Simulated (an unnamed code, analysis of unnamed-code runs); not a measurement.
# Charge state +1 of V_S (site 1) in Li9S3N (Pm-3m), part 2 of 2

Wanted: the geometry of V_S (site 1) at charge +1 in Li9S3N (Pm-3m), and the states that it brings. We take a cell of 208 host atoms with 1 S taken out.

unnamed code; plane-wave PAW DFT, PBEsol; relaxation and single points of a defect supercell at fixed charge in a uniform background.

So far: Starting point; Relaxing the atoms, PBEsol.

## (3) Single point on the relaxed structure

Level of this step: plane-wave PAW DFT, PBEsol; single point of a charged defect supercell on the structure relaxed with PBEsol (unnamed code).

This run also reports how far each state near the gap is spread, and the spin density at the nuclei.

File qp1_M1.point/input.yaml:

```yaml
crystal:
  checkpoint: "../qp1_M1.relax_smeared.run"
  host: checkpoint
total_charge: 1
basis:
  ecutwfc: 420
  xc_grid: 2
hamiltonian:
  xc: pbesol
kpoints:
  mp_grid: { grid: [1, 1, 1] }
magnetization:
  spin_polarized: true
  initial_magnetization: 1
  spin_locking: { lock_magnetization: hard }
scf:
  occupations: { method: fermi_dirac, width: 0.01 }
  max_iter: 60
output:
  forces: true
  eigenvalues: true
  charged_corrections:
    epsilon: 4.54
    static_epsilon: 11.18
    defect_position: [0.25, 0.5, 0.75]
  eigenstates: { localisation: true }
  populations: true
  efg: {}
  band_densities: [{ bands: [v1, v1] }, { bands: [c1, c1] }]
  write_density: true
  write_potential: true
  volumetric_format: npy
checkpoint:
  read: "../qp1_M1.relax_smeared.run"
  write: "../qp1_M1.point.run"
  compress: false
  write_wavefunctions: false
  write_every: 100000
```

On the command line:

```console
$ dft run input.yaml --threads 4 --pin off --max-ram 15073MiB --backend cpu --events-out ev --progress --plain --runs-dir out
```

Numbers of over 12 decimals in the logs are rounded to 6 here.

The log of the run:

```text
[...]
crystal.checkpoint: the structure is that of <dir>, a `relax` run, at its step 4: its result, under pbesol at a charge of 1 e; 207 atoms read, 0 with a starting moment; crystal.structure_sha256 for this input is
[...]
Crystal: 207 atoms, lattice volume = 2596.805 Å³
Basis set: ecut = 420 eV, 50701 PW (Γ), exchange–correlation on 216×216×216 points (8 copies of the dense FFT grid, shifted against one another)
Bands: 604, of which v1, the nominal top of the filled ones, is band 397 counted from 1 (396 counted from 0)
Symmetry: 1 space group operations
[...]
k-points: 1
[...]
Stability of the state it starts from, as read at its close in the collinear treatment: not read negative (Ritz values of 1 − χ₀K, real part plus size of imaginary part, from 1.1 to 1.4, by its mixing steps under no symmetry); [...]
Starting moments: Σ|m| = 1 μB on 207 of 207 sites; this step starts from the density that it was given
[...]
SCF iter   1: F=—  HF=-77098.753236 eV  |F-HF|=—  |Δ(HF+E_count)|=         —  Δρ=7.12e-7 (↑6.88e-7 ↓7.12e-7)  dr2=5.95e-8  dr2_m=1.56e-10  M=1.000 μB ∫|m|=1.052 μB  β_m=0.30  ethr=2.37e-11  ⟨swp⟩=3.5  Hψ=2768  notcnv=0
[...]
SCF iter   2: F=-77098.753236 eV  HF=-77098.753236 eV  |F-HF|=4.31e-9  |Δ(HF+E_count)|=   5.98e-9  Δρ=2.57e-7 (↑2.35e-7 ↓2.57e-7)  dr2=6.52e-9  dr2_m=9.95e-11  M=1.000 μB ∫|m|=1.052 μB  ethr=7.50e-12  ⟨swp⟩=6.0  Hψ=4069  notcnv=0
SCF 1 converged in 2 iterations: F = -77098.753236 eV  dr2 = 6.52e-9
[...]
SCF converged after 2 iterations
[...]
Magnetization: 1.0000 μB (397.0000 up, 396.0000 down)
Absolute magnetization: 1.0516 μB (∫|ρ↑−ρ↓|, with the PAW one-centre terms)
[...]
Per-site moments (μB) at R_I (Å): [(8.432245902718213e-5, 0.854980), (-5.3859558142017495e-6, 0.843634), (1.7240925098385436e-5, 0.842736), [... 204 left out ...]
Free energy (F): -77098.753236 eV
[...]
Internal energy: -77098.753236 eV  (E = F + TS)
E sigma→0 (E₀):  -77098.753236 eV
Fermi energy:    4.810485 (↑ 5.191084, ↓ 4.446452) eV
[...]
--- Forces (eV/Å), atoms counted from 1 ---
  atom   1  Li     0.00014831    -0.00048040     0.00010287
  atom   2  Li    -0.00034120    -0.00045564     0.00077898
  [... 27 atoms left out ...]
  atom  30  Li     0.00040445     0.00108249     0.00089545
  [... 2 atoms left out ...]
  atom  33  Li    -0.00023073    -0.00307914     0.00015916
  [... 1 atom left out ...]
  atom  35  Li     0.00098224     0.00140770     0.00010826
  [... 4 atoms left out ...]
  atom  40  Li     0.00081144     0.00215546    -0.00027971
  [... 3 atoms left out ...]
  atom  44  Li     0.00025577     0.00098336     0.00067143
  [... 35 atoms left out ...]
  atom  80  Li     0.00030240     0.00223973     0.00076311
  [... 2 atoms left out ...]
  atom  83  Li    -0.00189980    -0.00085210    -0.00053292
  [... 5 atoms left out ...]
  atom  89  Li    -0.00069791    -0.00068449     0.00114435
  [... 1 atom left out ...]
  atom  91  Li     0.00016440    -0.00135558     0.00080051
  [... 2 atoms left out ...]
  atom  94  Li     0.00045702    -0.00140883    -0.00029414
  [... 113 atoms left out ...]
  max |Σ_I F_I| component: 1.47e-5 eV/Å
--- PAW observables at the nuclei: V_zz in 10²¹ V/m², potentials from the cell's mean, atoms counted from 1 ---
  [... 58 lines on atoms farther from the defect left out ...]
  atom  30  Li V_zz =    -0.340671   η = 0.4784   by run symmetry: allowed
            electrostatic potential = -165.812125 V   contact ρ = 93.141530 e/Å³   contact ρ_s (e/Å³): all electrons +0.024325, valence +0.022741
  [... 4 lines on atoms farther from the defect left out ...]
  atom  33  Li V_zz =    -0.340290   η = 0.4753   by run symmetry: allowed
[...]
atom  35  Li V_zz =    -0.340132   η = 0.4766   by run symmetry: allowed
[...]
atom  40  Li V_zz =    +0.025463   η = 0.0016   by run symmetry: allowed
[...]
atom  44  Li V_zz =    -0.340486   η = 0.4774   by run symmetry: allowed
[...]
atom  80  Li V_zz =    -0.340208   η = 0.4760   by run symmetry: allowed
[...]
atom  83  Li V_zz =    -0.340798   η = 0.4792   by run symmetry: allowed
[...]
atom  89  Li V_zz =    -0.340684   η = 0.4782   by run symmetry: allowed
[...]
atom  91  Li V_zz =    +0.025756   η = 0.0085   by run symmetry: allowed
[...]
atom  94  Li V_zz =    -0.340497   η = 0.4775   by run symmetry: allowed
[...]
--- Charged-cell corrections in eV (Makov–Payne, q = +1.000 e, ε = 4.540 of the electrons, 11.180 with the ions) ---
[...]
E_corr1          = +0.333242  (monopole, q²α_M/2εL)
  F Makov-Payne    = n/a  (the rows are of the electrons' constant alone; dft place-levels tells what screens the charge)
[...]
--- Band table (eV) ---
[...]
--- Löwdin populations: 207 sites ---
  site symbol       q [e]    m [muB]
     0     Li      2.3623     0.0014
     1     Li      2.3600     0.0000
  [... 27 atoms left out ...]
    29     Li      2.3901     0.0565
  [... 2 atoms left out ...]
    32     Li      2.3905     0.0572
  [... 1 atom left out ...]
    34     Li      2.3905     0.0571
  [... 4 atoms left out ...]
    39     Li      2.3856     0.0375
  [... 3 atoms left out ...]
    43     Li      2.3903     0.0568
  [... 35 atoms left out ...]
    79     Li      2.3905     0.0571
  [... 2 atoms left out ...]
    82     Li      2.3901     0.0564
  [... 5 atoms left out ...]
    88     Li      2.3902     0.0566
  [... 1 atom left out ...]
    90     Li      2.3855     0.0374
  [... 2 atoms left out ...]
    93     Li      2.3903     0.0568
  [... 113 atoms left out ...]
  spilling = 0.016032 (of n_electrons = 793.000000)
--- Band densities, each state counted as filled ---
  window                                       electrons  max residual (eV)  cut levels
  bands: [v1, v1]                    1.000000 + 1.000000             9.9e-5           0
  bands: [c1, c1]                    1.000000 + 1.000000             7.8e-6           0
```

Run time: 2 min. Hardware: 4 threads of Arm Neoverse V1, shared host; peak memory 7 GiB.

From eigenstates.tsv, first k-point; energies on the run's zero. The participation number counts the atoms that a state is spread over, of 207; bands count from 0.

```
spin  band  energy (eV)  occupation  participation  largest share on  share
down   390        3.520        1.00           29.3              N129   0.08
down   391        3.523        1.00           29.7               N25   0.09
down   392        3.523        1.00           29.6              N129   0.09
down   393        3.619        1.00           42.0              N129   0.06
down   394        3.624        1.00           43.1               N25   0.06
down   395        3.624        1.00           43.0              N129   0.06
down   396        5.260        0.00           22.2              Li33   0.07
down   397        6.031        0.00          173.9              Li34   0.01
down   398        6.125        0.00          169.9              Li33   0.01
down   399        6.630        0.00          123.4              Li39   0.02
down   400        7.299        0.00           42.9              Li44   0.06
  up   391        3.522        1.00           29.3               N25   0.09
  up   392        3.522        1.00           29.3              N129   0.09
  up   393        3.618        1.00           41.6              N129   0.06
  up   394        3.622        1.00           42.5               N25   0.06
  up   395        3.622        1.00           42.5              N129   0.06
  up   396        4.361        1.00           20.4              Li33   0.07
  up   397        6.021        0.00          174.2              Li34   0.01
  up   398        6.057        0.00          176.9              Li64   0.01
  up   399        6.617        0.00          122.0              Li39   0.02
  up   400        6.890        0.00           17.0              Li40   0.14
  up   401        6.997        0.00           23.3              Li35   0.09
```

Under PBEsol at the zone centre alone, the highest filled state is spin up, spread over 20 of 207 atoms, and the lowest empty one, 0.90 eV above it, is spin down, spread over 22 of 207 atoms.

Valence electrons by atom (Löwdin), nearest atoms first, with the excess over far atoms of the same element, which can also hold differences between inequivalent host sites (the log counts sites from 0):

```
atom  distance from the centre (Å)  electrons  excess
Li33                          2.59      2.391   0.030
Li94                          2.60      2.390   0.030
Li44                          2.60      2.390   0.030
Li30                          2.60      2.390   0.030
Li35                          2.60      2.390   0.030
Li80                          2.60      2.390   0.030
Li89                          2.60      2.390   0.030
Li83                          2.61      2.390   0.030
```

The atoms' spheres hold 0.17 of the 1 μB, none over 0.02 μB.

Isotropic hyperfine couplings from the contact spin densities (Fermi contact term with core polarisation, no dipolar part), the largest:

```
atom  isotope  distance from the centre (Å)  contact spin density (e/Å³)  A (MHz)
Li40      7Li                          2.91                       0.0344      8.8
Li91      7Li                          2.91                       0.0342      8.8
Li33      7Li                          2.59                       0.0248      6.4
Li80      7Li                          2.60                       0.0248      6.4
Li35      7Li                          2.60                       0.0247      6.4
Li44      7Li                          2.60                       0.0245      6.3
Li94      7Li                          2.60                       0.0245      6.3
Li89      7Li                          2.60                       0.0243      6.3
Li30      7Li                          2.60                       0.0243      6.3
Li83      7Li                          2.61                       0.0242      6.2
```

Spin density in the ac plane at fractional y = 0.500, through the centre, with atoms of S and N within 0.45 Å of it.

Ten even steps from '0' (-0.06 × 1e-2 e/Å³) to '9' (3.31 × 1e-2 e/Å³), each cell a mean:
```
22100000000000000000000000000000000000000000
00000000000000000000000000000000000000000000
00001233332110000000000000000000000000000000
00002356666543100000000000000000000000000000
00002467889876421000000000000000000000000000
00001357899998753100000111000000000000001110
00000135789999864200000001000000000000000010
00000012467888765310000000000000000000000000
00000000123455554210000000000000000000000000
00000000000112221100000000000000000000000000
00000000000000000000000000000000000000000000
00000000000000000000130000000000000000000000
00000000001100000000001210000000000000000000
00000000001110000000000000000000000000000000
00000000000000000000000000000000000000000000
00000000000000000000000000000000000000000000
00000000000000000000000000000000000000000000
00000000000000000000000000000000000000000000
00000000000000000000000000000000000000000000
00000000000000000000000000000000000000000000
00000000000000000000000000000000000000000000
00000000000000000000000000000000000000000000
00000000001110000000000000000000000000000010
00000000000000000000000000000000000000000012
```
Columns run along a (15.4 Å), rows up along c (15.4 Å). Atoms in or near the plane, at fractional coordinates: S at (0.00, 0.25), S at (0.25, 0.00), S at (0.25, 0.25), N at (0.00, 0.00), S at (0.00, 0.75), S at (0.25, 0.50), N at (0.00, 0.50), S at (0.50, 0.25), S at (0.75, 0.00), S at (0.75, 0.25), N at (0.50, 0.00), S at (0.50, 0.75), S at (0.75, 0.50), S at (0.75, 0.75) and more.

Valence density in the ac plane at fractional y = 0.500, through the centre, with atoms of S and N within 0.45 Å of it. It is the smooth field of the valence electrons, not physical close to the nuclei.

Values in e/Å³, 13 rows by 16 columns, each cell a mean:
```
1.4 0.3 0.1 0.5 0.8 0.4 0.1 0.6 1.4 0.3 0.1 0.5 0.8 0.4 0.1 0.6
0.1 0.1 0.0 0.1 0.1 0.1 0.1 0.1 0.1 0.1 0.1 0.1 0.1 0.1 0.1 0.1
0.5 0.1 0.0 0.0 0.0 0.0 0.2 0.8 0.5 0.1 0.2 0.8 0.5 0.1 0.2 0.8
0.9 0.4 0.1 0.0 0.0 0.0 0.1 0.6 0.9 0.3 0.1 0.6 0.9 0.4 0.1 0.6
0.2 0.2 0.1 0.1 0.0 0.0 0.1 0.1 0.2 0.2 0.1 0.1 0.2 0.2 0.1 0.1
0.3 0.1 0.2 0.6 0.4 0.1 0.2 0.6 0.3 0.1 0.2 0.6 0.3 0.1 0.2 0.6
2.1 0.2 0.2 0.8 0.9 0.3 0.1 1.5 2.1 0.2 0.2 0.8 0.9 0.3 0.1 1.5
0.4 0.2 0.1 0.1 0.4 0.2 0.1 0.1 0.4 0.2 0.1 0.2 0.4 0.2 0.1 0.1
0.2 0.1 0.2 0.4 0.2 0.1 0.2 0.4 0.2 0.1 0.2 0.4 0.2 0.1 0.2 0.4
0.8 0.2 0.2 0.9 0.8 0.2 0.2 0.9 0.8 0.2 0.2 0.9 0.8 0.2 0.2 0.9
0.7 0.3 0.1 0.3 0.7 0.3 0.1 0.3 0.7 0.3 0.1 0.3 0.7 0.3 0.1 0.3
0.1 0.1 0.1 0.2 0.1 0.1 0.1 0.2 0.1 0.1 0.1 0.2 0.1 0.1 0.1 0.2
1.3 0.1 0.2 0.9 0.6 0.2 0.2 1.5 1.2 0.1 0.2 0.9 0.7 0.2 0.2 1.5
```
Columns run along a (15.4 Å), rows up along c (15.4 Å). Atoms in or near the plane, at fractional coordinates: S at (0.00, 0.25), S at (0.25, 0.00), S at (0.25, 0.25), N at (0.00, 0.00), S at (0.00, 0.75), S at (0.25, 0.50), N at (0.00, 0.50), S at (0.50, 0.25), S at (0.75, 0.00), S at (0.75, 0.25), N at (0.50, 0.00), S at (0.50, 0.75), S at (0.75, 0.50), S at (0.75, 0.75) and more.

Electrostatic potential energy in the ac plane at fractional y = 0.500, through the centre, with atoms of S and N within 0.45 Å of it. With pseudopotentials it is smooth inside the atoms' cores, unlike the true potential.

Ten even steps from '0' (-34 eV) to '9' (7 eV), each cell a mean:
```
11699989962102899999841169999996210289999994
99999888998767899977999999987899976789998899
99999999999999999998899999998899999999999899
99888999999999999999999987899999999999999999
58999999999999999996446899999974468999999744
11599999999999999995011269999960111699999710
10279999999999999999621038999996210289999962
76789999999999999989987679999999976789998999
99999999999999999988899999999999999999998789
99889999999999889999999988999999999988899999
89988999733589988999778998899974468998899987
04999999601116999999300499999960111699999930
11699999962102899999941169999996210289999994
99999878999877999988999999987899976799987799
99889998999999999998999999998899999999999889
99878999999999999999999987899999999999999999
68999999744689999997446899999974468999999744
11699999601116999996111169999960111699999611
10279999962102899999621028999996210289999962
76789999999767899989997678999999976789998999
99999999999999999987899999999999999999998789
99889999999999888999999988999999999988899999
89988999744689988999878998899974468998899987
04999999601116999999300499999960111699999930
```
Columns run along a (15.4 Å; values clipped at the 3rd and 97th percentile), rows up along c (15.4 Å). Atoms in or near the plane, at fractional coordinates: S at (0.00, 0.25), S at (0.25, 0.00), S at (0.25, 0.25), N at (0.00, 0.00), S at (0.00, 0.75), S at (0.25, 0.50), N at (0.00, 0.50), S at (0.50, 0.25), S at (0.75, 0.00), S at (0.75, 0.25), N at (0.50, 0.00), S at (0.50, 0.75), S at (0.75, 0.50), S at (0.75, 0.75) and more.

From the caveats of place-levels on the PBEsol run of this state at the zone centre alone, each cut to its opening words:

- charge +1 (1 μB): its only k-point is the zone centre, where a defect's energies can be off by tenths of an eV or more

## (4) What came out

```yaml
charge: +1
total_moment: 1.00 μB, locked in the input
energy_gained_in_the_first_finished_relaxation_of_this_state_as_set_up: 3.25 eV, from the randomly displaced start
largest_displacement_from_the_ideal_sites: 0.18 Å
atoms_nearest_to_the_centre: Li 2.59, Li 2.60, Li 2.60, Li 2.60, Li 2.60, Li 2.60, Li 2.60, Li 2.61 Å
highest_filled_state_at_the_first_k_point: spin up, spread over 20 of 207 atoms
lowest_empty_state_at_the_first_k_point: 0.90 eV above it, spin down, spread over 22 of 207 atoms
largest_contact_hyperfine_coupling: 8.8 MHz (7Li, Li40)
```

At charge +1 the cell relaxes by 3.25 eV from its start (a figure that depends in part on that start) in its first finished relaxation; after the last one (PBEsol) atoms stand up to 0.18 Å from the ideal sites; at the first k-point the highest filled state is spread over 20 of 207 atoms and the lowest empty one lies 0.90 eV above it. place-levels (PBEsol) holds charge +1 at 1 μB. The energy fell by 3.248 eV from the randomly displaced start; against the sites as typed, Li91 ends farthest off, by 0.18 Å, once the mean shift is taken out. Against a neutral run at the same places, place-levels reads the difference in charge as narrow (1.56 Å where it is widest against the cell, wide from 2.18 Å); the carrier so read can be that of either run. Limits: PBEsol makes the gap too small and tends to spread out bound carriers.

[Logs are printed without paths, hosts, clocks, repeated set-up lines and the standing remarks that a program may print on its own settings, such as how far it seeks lower states.]

[Hosts, paths, dates, database ids (printed as entryN), source tags and the programs' standing remarks are cut or masked in the printed files.]

[A defect's name tells the site on which it was built; relaxed atoms can leave that site.]

[For some hosts the program warned that the k-mesh of the response run may be too coarse for force constants and the static dielectric constant; such warnings are not shown here.]
